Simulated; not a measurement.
# V_O (0) in a 72-atom cell of SiO2 (P3_221)

One charge state (0) of a vacancy in SiO2 (P3_221), run in a cell of 72 host atoms with 1 O taken out.

Program: an electronic-structure code. Level of theory: plane-wave PAW DFT, PBEsol; relaxation and single points of a defect supercell. Results are calculated unless marked as measured.

### 1. The structure

The cell holds 71 atoms: 24 Si and 47 O. Cell: a = 9.896 Å, b = 9.896 Å, c = 10.882 Å, α = 90.0°, β = 90.0°, γ = 120.0°. It derives from SiO2 (space group P3_221). Nearest the centre at fractional (0.294, 0.427, 0.441): Si10 at 1.62 Å, Si20 at 1.62 Å, O16 at 2.63 Å, O6 at 2.64 Å, O24 at 2.64 Å, O26 at 2.65 Å, O14 at 2.67 Å, O4 at 2.67 Å.

Structure file:

```xyz
71
Lattice="9.8960 0.0000 0.0000 -4.9480 8.5702 0.0000 0.0000 0.0000 10.8825" Properties=species:S:1:pos:R:3 pbc="T T T"
Si   -1.1637    2.0156    1.8137
Si    1.3103    2.2695    0.0000
Si    2.3274    0.0000    3.6275
O    -1.0931    3.1412    2.9807
O     0.3002    1.7678    1.1670
O     1.3809    1.1438    4.2742
O     2.7742    2.5173    0.6467
O     3.2670    0.6239    2.4605
Si   -1.1637    2.0156    7.2550
Si    1.3103    2.2695    5.4412
Si    2.3274    0.0000    9.0687
O    -1.0931    3.1412    8.4220
O     0.7930    3.6611   10.2357
O     0.3002    1.7678    6.6082
O     1.3809    1.1438    9.7155
O     2.7742    2.5173    6.0880
O     3.2670    0.6239    7.9017
Si   -3.6377    6.3007    1.8137
Si   -1.1637    6.5546    0.0000
Si   -0.1466    4.2851    3.6275
O    -3.5671    7.4263    2.9807
O    -1.6810    7.9462    4.7945
O    -2.1738    6.0529    1.1670
O    -1.0931    5.4289    4.2742
O     0.3002    6.8024    0.6467
O     0.7930    4.9090    2.4605
Si   -3.6377    6.3007    7.2550
Si   -1.1637    6.5546    5.4412
Si   -0.1466    4.2851    9.0687
O    -3.5671    7.4263    8.4220
O    -1.6810    7.9462   10.2357
O    -2.1738    6.0529    6.6082
O    -1.0931    5.4289    9.7155
O     0.3002    6.8024    6.0880
O     0.7930    4.9090    7.9017
Si    3.7843    2.0156    1.8137
Si    6.2583    2.2695    0.0000
Si    7.2754    0.0000    3.6275
O     3.8549    3.1412    2.9807
O     5.7410    3.6611    4.7945
O     5.2481    1.7678    1.1670
O     6.3288    1.1438    4.2742
O     7.7221    2.5173    0.6467
O     8.2149    0.6239    2.4605
Si    3.7843    2.0156    7.2550
Si    6.2583    2.2695    5.4412
Si    7.2754    0.0000    9.0687
O     3.8549    3.1412    8.4220
O     5.7410    3.6611   10.2357
O     5.2481    1.7678    6.6082
O     6.3288    1.1438    9.7155
O     7.7221    2.5173    6.0880
O     8.2149    0.6239    7.9017
Si    1.3103    6.3007    1.8137
Si    3.7843    6.5546    0.0000
Si    4.8014    4.2851    3.6275
O     1.3809    7.4263    2.9807
O     3.2670    7.9462    4.7945
O     2.7742    6.0529    1.1670
O     3.8549    5.4289    4.2742
O     5.2481    6.8024    0.6467
O     5.7410    4.9090    2.4605
Si    1.3103    6.3007    7.2550
Si    3.7843    6.5546    5.4412
Si    4.8014    4.2851    9.0687
O     1.3809    7.4263    8.4220
O     3.2670    7.9462   10.2357
O     2.7742    6.0529    6.6082
O     3.8549    5.4289    9.7155
O     5.2481    6.8024    6.0880
O     5.7410    4.9090    7.9017
```

The host's dielectric constants go in as inputs: (2.49, 2.49, 2.52) for the electrons alone, (4.62, 4.62, 4.85) with the ions, from a response run on this crystal (DFPT, PBEsol) at that run's own cell.

The cell's shortest repeat is 9.9 Å.

### 2. Relaxation, PBEsol

Each atom starts 0.05 Å or so off its site in a random direction. Forces are taken at one point at (¼, ¼, ¼).

The input, q0.relax/input.yaml:

```yaml
crystal:
  lattice:
    - [4.94798667, 0.0, 0.0]
    - [-2.47399333, 4.28508215, 0.0]
    - [0.0, 0.0, 5.44123921]
  atoms:
    - { symbol: Si, position: [0.0, 0.47037431, 0.33333333] }
    - { symbol: Si, position: [0.52962569, 0.52962569, 0.0] }
    - { symbol: Si, position: [0.47037431, 0.0, 0.66666667] }
    - { symbol: O, position: [0.1456078, 0.73306497, 0.54780649] }
    - { symbol: O, position: [0.58745717, 0.8543922, 0.88113982] }
    - { symbol: O, position: [0.26693503, 0.41254283, 0.21447315] }
    - { symbol: O, position: [0.41254283, 0.26693503, 0.78552685] }
    - { symbol: O, position: [0.8543922, 0.58745717, 0.11886018] }
    - { symbol: O, position: [0.73306497, 0.1456078, 0.45219351] }
  supercell: [2, 2, 2]
  defects: [{ vacancy: 4 }]
basis:
  ecutwfc: 420
  xc_grid: 2
hamiltonian:
  xc: pbesol
kpoints:
  mp_grid: { grid: [1, 1, 1], shift: [0.25, 0.25, 0.25] }
scf:
  occupations: { method: fixed }
  max_iter: 80
output:
  forces: true
  charged_corrections: { epsilon: [2.49, 2.49, 2.52], static_epsilon: [4.62, 4.62, 4.85] }
relax:
  f_tol: 0.02
  max_steps: 80
  random_displacement: { amplitude: 0.05, seed: 6569 }
checkpoint:
  write: "../q0.relax.run"
  compress: false
  write_wavefunctions: true
  write_every: 100000
```

Started as:

```bash
dft run input.yaml --threads 8 --pin off --max-ram 22609MiB --backend cpu --events-out ev --progress --plain --runs-dir out
```

Numbers of over 12 decimals in the logs are rounded to 6 here.

The log of the run:

```text
[... repeated set-up lines and file paths are left out, and long positions are rounded to six places ...]
Engine: dft, aarch64-unknown-linux-gnu
Pseudopotentials: kind: paw
Pseudopotential: Si, paw, valence charge 4, recommended cutoff 420 eV (normal), Si.paw
Pseudopotential: O, paw, valence charge 6, recommended cutoff 420 eV (normal), O.paw
Functional definition: PBEsol
  exchange = pbesol_x
  correlation = pbesol_c
Crystal: 71 atoms, lattice volume = 922.944 Å³
Basis set: ecut = 420 eV, 18049 PW (Γ), exchange–correlation on 144×144×150 points (8 copies of the dense FFT grid, shifted against one another)
Bands: 260, of which v1, the nominal top of the filled ones, is band 189 counted from 1 (188 counted from 0)
Symmetry: 1 space group operations
k-points: 1
Non-local potential: Si, projectors of the file, l = 0: 2, l = 1: 2, l = 2: 2
Non-local potential: O, projectors of the file, l = 0: 2, l = 1: 2, l = 2: 1
PAW form: soft (Blöchl's): semilocal exchange-correlation on the pseudo side does not see the compensation charge
PAW frozen core: Si, regenerated for the run's functional, and the local potential with it (the file was generated under x = pbe(κ = 0.804, μ = 0.219515), c = pbe(β = 0.066725))
PAW frozen core: O, regenerated for the run's functional, and the local potential with it (the file was generated under x = pbe(κ = 0.804, μ = 0.219515), c = pbe(β = 0.066725))
PAW one-centre angular grid: Si, 110 points (default); XC on 64 Gauss nodes
PAW one-centre angular grid: O, 110 points (default); XC on 64 Gauss nodes
Initial density: superposition of atomic densities (neutral atoms: chi_scale 0, normalization atom), corrected by the library's trained network
Initial wavefunctions: pseudopotential atomic-orbital guess
Functional: x = pbesol(κ = 0.804, μ = 0.123457), c = pbesol(β = 0.046)
SCF iter   1: F=—  HF=-41351.933179 eV  |F-HF|=—  |Δ(HF+E_count)|=         —  Δρ=1.20e-2  dr2=1.04e0  ethr=1.77e-3  ⟨swp⟩=5.0  Hψ=949  notcnv=0  defer=69
preconditioner: auto → Resta (q_TF=auto, 2.351 Å⁻¹)  ε∞=3.1  [insulator: Δε(μ)=3.676 eV  Ē_g=16.458 eV  n_scr=212 (ndim 8)  ℏωp=23.8 eV  f_vac=0.115  ε∞_Penn≈3.1]
SCF iter   2: F=—  HF=-41351.639331 eV  |F-HF|=—  |Δ(HF+E_count)|=   2.94e-1  Δρ=1.78e-3  dr2=1.51e-2  ethr=2.75e-4  ⟨swp⟩=2.0  Hψ=412  notcnv=0  defer=69
SCF iter   3: F=—  HF=-41351.642335 eV  |F-HF|=—  |Δ(HF+E_count)|=   3.00e-3  Δρ=8.38e-4  dr2=5.61e-3  ethr=4.00e-6  ⟨swp⟩=3.0  Hψ=312  notcnv=0  defer=69
SCF iter   4: F=—  HF=-41351.643637 eV  |F-HF|=—  |Δ(HF+E_count)|=   1.30e-3  Δρ=3.25e-4  dr2=8.97e-4  ethr=1.49e-6  ⟨swp⟩=2.0  Hψ=294  notcnv=0  defer=69
SCF iter   5: F=—  HF=-41351.643799 eV  |F-HF|=—  |Δ(HF+E_count)|=   1.62e-4  Δρ=7.58e-5  dr2=6.56e-5  ethr=2.37e-7  ⟨swp⟩=2.0  Hψ=341  notcnv=0  defer=69
SCF iter   6: F=-41351.643890 eV  HF=-41351.643883 eV  |F-HF|=7.24e-6  |Δ(HF+E_count)|=   8.45e-5  Δρ=2.06e-5  dr2=4.62e-6  ethr=2.65e-9  ⟨swp⟩=5.0  Hψ=787  notcnv=0
SCF 1 converged in 6 iterations: F = -41351.643890 eV  dr2 = 4.62e-6
  greatest PAW one-centre occupation: 0.866 electrons in one spin orbital (limit 2), on the O atom at site 23 (counted from 0), in its partial waves of l = 0
relax step   1: F+E_penalty+E_count = -41351.64389037 eV  Δ(F+E_penalty+E_count) = +0.000e0 eV  max|allowed force component| = 3.783e0 eV/Å  Δτ_max = 0.0000 Å  (6 SCF iters, dr2 threshold 1.00e-5 eV, accepted)
[... the SCF cycles and remarks between the steps are left out from here to the last step ...]
relax step   2: F+E_penalty+E_count = -41353.62734704 eV  Δ(F+E_penalty+E_count) = -1.983e0 eV  max|allowed force component| = 2.235e0 eV/Å  Δτ_max = 0.1943 Å  (6 SCF iters, dr2 threshold 1.00e-4 eV, accepted)
relax step   3: F+E_penalty+E_count = -41354.92754462 eV  Δ(F+E_penalty+E_count) = -1.300e0 eV  max|allowed force component| = 1.252e0 eV/Å  Δτ_max = 0.2000 Å  (6 SCF iters, dr2 threshold 1.00e-4 eV, accepted)
relax step   4: F+E_penalty+E_count = -41355.09492824 eV  Δ(F+E_penalty+E_count) = -1.674e-1 eV  max|allowed force component| = 5.690e-1 eV/Å  Δτ_max = 0.1416 Å  (6 SCF iters, dr2 threshold 1.00e-4 eV, accepted)
relax step   5: F+E_penalty+E_count = -41355.11747940 eV  Δ(F+E_penalty+E_count) = -2.255e-2 eV  max|allowed force component| = 1.087e-1 eV/Å  Δτ_max = 0.0275 Å  (5 SCF iters, dr2 threshold 6.69e-5 eV, accepted)
relax step   6: F+E_penalty+E_count = -41355.12570237 eV  Δ(F+E_penalty+E_count) = -8.223e-3 eV  max|allowed force component| = 1.219e-1 eV/Å  Δτ_max = 0.0843 Å  (7 SCF iters, dr2 threshold 7.39e-7 eV, accepted)
relax step   7: F+E_penalty+E_count = -41355.13091431 eV  Δ(F+E_penalty+E_count) = -5.212e-3 eV  max|allowed force component| = 2.369e-2 eV/Å  Δτ_max = 0.0261 Å  (6 SCF iters, dr2 threshold 9.28e-7 eV, accepted)
SCF iter   1: F=—  HF=-41355.132826 eV  |F-HF|=—  |Δ(HF+E_count)|=         —  Δρ=4.58e-4  dr2=1.20e-3  ethr=3.43e-6  ⟨swp⟩=5.0  Hψ=518  notcnv=0  defer=69
SCF iter   2: F=—  HF=-41355.132537 eV  |F-HF|=—  |Δ(HF+E_count)|=   2.89e-4  Δρ=2.48e-4  dr2=3.53e-4  ethr=3.17e-7  ⟨swp⟩=1.0  Hψ=268  notcnv=0  defer=69
SCF iter   3: F=—  HF=-41355.132449 eV  |F-HF|=—  |Δ(HF+E_count)|=   8.82e-5  Δρ=5.33e-5  dr2=1.69e-5  ethr=9.34e-8  ⟨swp⟩=2.0  Hψ=337  notcnv=0  defer=67
SCF iter   4: F=—  HF=-41355.131218 eV  |F-HF|=—  |Δ(HF+E_count)|=   1.23e-3  Δρ=1.72e-5  dr2=1.55e-6  ethr=4.48e-9  ⟨swp⟩=2.0  Hψ=378  notcnv=0  defer=67
SCF iter   5: F=—  HF=-41355.131218 eV  |F-HF|=—  |Δ(HF+E_count)|=   5.64e-7  Δρ=4.69e-6  dr2=1.86e-7  ethr=4.11e-10  ⟨swp⟩=2.0  Hψ=337  notcnv=0  defer=67
SCF iter   6: F=-41355.131218 eV  HF=-41355.131218 eV  |F-HF|=3.46e-9  |Δ(HF+E_count)|=   2.04e-8  Δρ=1.99e-6  dr2=3.16e-8  ethr=2.65e-11  ⟨swp⟩=4.0  Hψ=784  notcnv=0
SCF 8 converged in 6 iterations: F = -41355.131218 eV  dr2 = 3.16e-8
relax step   8: F+E_penalty+E_count = -41355.13121821 eV  Δ(F+E_penalty+E_count) = -3.039e-4 eV  max|allowed force component| = 3.788e-3 eV/Å  Δτ_max = 0.0069 Å  (6 SCF iters, accepted)
NSCF: frozen V_eff on 1 k-points
the band table was solved once a step of the walk had ended and its energy, with any forces and stress, was formed, with the checks that follow a solve (1414 applications of the Hamiltonian). They found nothing against the state; [...]
SCF converged after 6 iterations
Free energy (F): -41355.131218 eV
Harris-Foulkes:  -41355.131218 eV  (|F-HF|=3.46e-9)
Internal energy: -41355.131218 eV  (E = F + TS)
E sigma→0 (E₀):  -41355.131218 eV
Fermi energy:    2.661367 eV
--- Per-component energies (eV) ---
  E_band       = -1712.414335
  E_kinetic    = 9434.726196
  E_local      = -23496.067106  (includes V_loc(G=0)·N_el)
  E_nonlocal   = 2854.201283
  E_hartree    = 8421.418070
  E_xc         = -4760.607181
  E_vxc        = -5549.801430  (∫ρ·V_xc dr)
  E_paw        = -19187.021554  (= ΣΔE_a)
  E_vpaw       = -1798.437451  (= ΣTr[D̂ρ^β])
  E_aug_tail   = 0.121808  (compensation charges beyond the density's cutoff)
  E_ewald      = -14624.318720
  E_core_change = 2.415987  (= ΣΔE_core)
  E_smearing   = -0.000000  (= −TS)
  E_closure    = -0.000000  (closes the sum)
  Σ components = -41355.131218   (vs F -41355.131218, Δ=0.00e0)
--- Forces (eV/Å), atoms counted from 1 ---
  atom   1  Si    -0.00022745    -0.00056727     0.00188344
  atom   2  Si    -0.00066214     0.00154344    -0.00121224
  [... 1 atom left out ...]
  atom   4  O     -0.00378766    -0.00093819    -0.00217253
  [... 1 atom left out ...]
  atom   6  O     -0.00019817    -0.00185639     0.00121508
  [... 3 atoms left out ...]
  atom  10  Si    -0.00024598     0.00263876    -0.00319931
  [... 3 atoms left out ...]
  atom  14  O      0.00001499    -0.00023528     0.00169396
  [... 1 atom left out ...]
  atom  16  O     -0.00191977     0.00151306    -0.00130013
  [... 3 atoms left out ...]
  atom  20  Si     0.00176180    -0.00114237     0.00287246
  [... 3 atoms left out ...]
  atom  24  O      0.00134593    -0.00167004     0.00019275
  [... 1 atom left out ...]
  atom  26  O      0.00178235     0.00235823    -0.00229910
  [... 7 atoms left out ...]
  atom  34  O     -0.00180144     0.00109595    -0.00029547
  atom  35  O      0.00092970     0.00013598     0.00004915
  [... 36 atoms left out ...]
  max |Σ_I F_I| component: 9.02e-6 eV/Å
--- Band table (eV) ---
  k-point 0: bands = ["-16.8704", "-16.7235", "-16.7061", "-16.6600", [... 252 left out ...] "13.8645", "13.8732", "13.9015", "13.9332"]
--- Relaxed structure (8 steps of the walk, 8 accepted, 0 SCFs on fresh bases) ---
  F+E_penalty+E_count = -41355.13121821 eV   max|allowed force component| = 3.788e-3 eV/Å
  atoms:
    - { symbol: Si, position: [-0.000729, 0.235286, 0.168313] }
    - { symbol: Si, position: [0.261483, 0.259443, -0.000424] }
    [... 1 atom left out ...]
    - { symbol: O, position: [0.078887, 0.357243, 0.281235] }
    [... 1 atom left out ...]
    - { symbol: O, position: [0.218436, 0.128186, 0.394942] }
    [... 3 atoms left out ...]
    - { symbol: Si, position: [0.263779, 0.279001, 0.482296] }
    [... 3 atoms left out ...]
    - { symbol: O, position: [0.126431, 0.220529, 0.586188] }
    [... 1 atom left out ...]
    - { symbol: O, position: [0.422050, 0.318896, 0.559258] }
    [... 3 atoms left out ...]
    - { symbol: Si, position: [0.246381, 0.468296, 0.349468] }
    [... 3 atoms left out ...]
    - { symbol: O, position: [0.223398, 0.598449, 0.423185] }
    [... 1 atom left out ...]
    - { symbol: O, position: [0.377431, 0.558567, 0.241542] }
    [... 7 atoms left out ...]
    - { symbol: O, position: [0.433624, 0.808783, 0.570442] }
    - { symbol: O, position: [0.371768, 0.577526, 0.726728] }
    [... 36 atoms left out ...]
```

Wall time 45 s (8 threads of Arm Neoverse V2, shared host); peak memory 1.6 GiB.

Relaxation path:

| step | energy less that of the first step (eV) | largest force component (eV/Å) |
| --- | --- | --- |
| 1 | 0.0000 | 3.7825 |
| 2 | -1.9835 | 2.2346 |
| 3 | -3.2837 | 1.2516 |
| 4 | -3.4510 | 0.5690 |
| 5 | -3.4736 | 0.1087 |
| 6 | -3.4818 | 0.1219 |
| 7 | -3.4870 | 0.0237 |
| 8 | -3.4873 | 0.0038 |

The atoms that moved most (Å, from the sites as typed, ahead of the random displacement, the mean shift of all atoms taken out):

| atom | dx | dy | dz | length |
| --- | --- | --- | --- | --- |
| O24 | 0.342 | -0.292 | 0.333 | 0.560 |
| Si20 | 0.267 | -0.263 | 0.178 | 0.415 |
| O22 | 0.055 | -0.248 | -0.169 | 0.305 |
| O14 | -0.141 | 0.131 | -0.227 | 0.297 |
| O16 | -0.176 | 0.224 | 0.000 | 0.285 |
| O26 | 0.178 | -0.114 | 0.170 | 0.271 |
| O50 | -0.217 | 0.021 | -0.136 | 0.257 |
| Si10 | -0.081 | 0.130 | -0.190 | 0.244 |

The largest force component ends at 0.0038 eV/Å, within the tolerance of 0.02 eV/Å. The energy fell by 3.49 eV, counted from the randomly displaced start.

The atoms nearest to the centre after the run:

| atom | distance (Å) |
| --- | --- |
| Si20 | 1.248 |
| Si10 | 1.418 |
| O24 | 2.138 |
| O16 | 2.406 |
| O26 | 2.448 |
| O14 | 2.459 |
| O4 | 2.556 |
| O6 | 2.712 |

Among the atoms that came to bonding distance: Si10–Si20 2.44 Å (from 3.08).

(Continued in part 2 of 2.)

[Logs are printed without paths, hosts, clocks, repeated set-up lines and the standing remarks that a program may print on its own settings, such as how far it seeks lower states.]

[Hosts, paths, dates, database ids (printed as entryN), source tags and the programs' standing remarks are cut or masked in the printed files.]

[A defect's name tells the site on which it was built; relaxed atoms can leave that site.]

[For some hosts the program warned that the k-mesh of the response run may be too coarse for force constants and the static dielectric constant; such warnings are not shown here.]
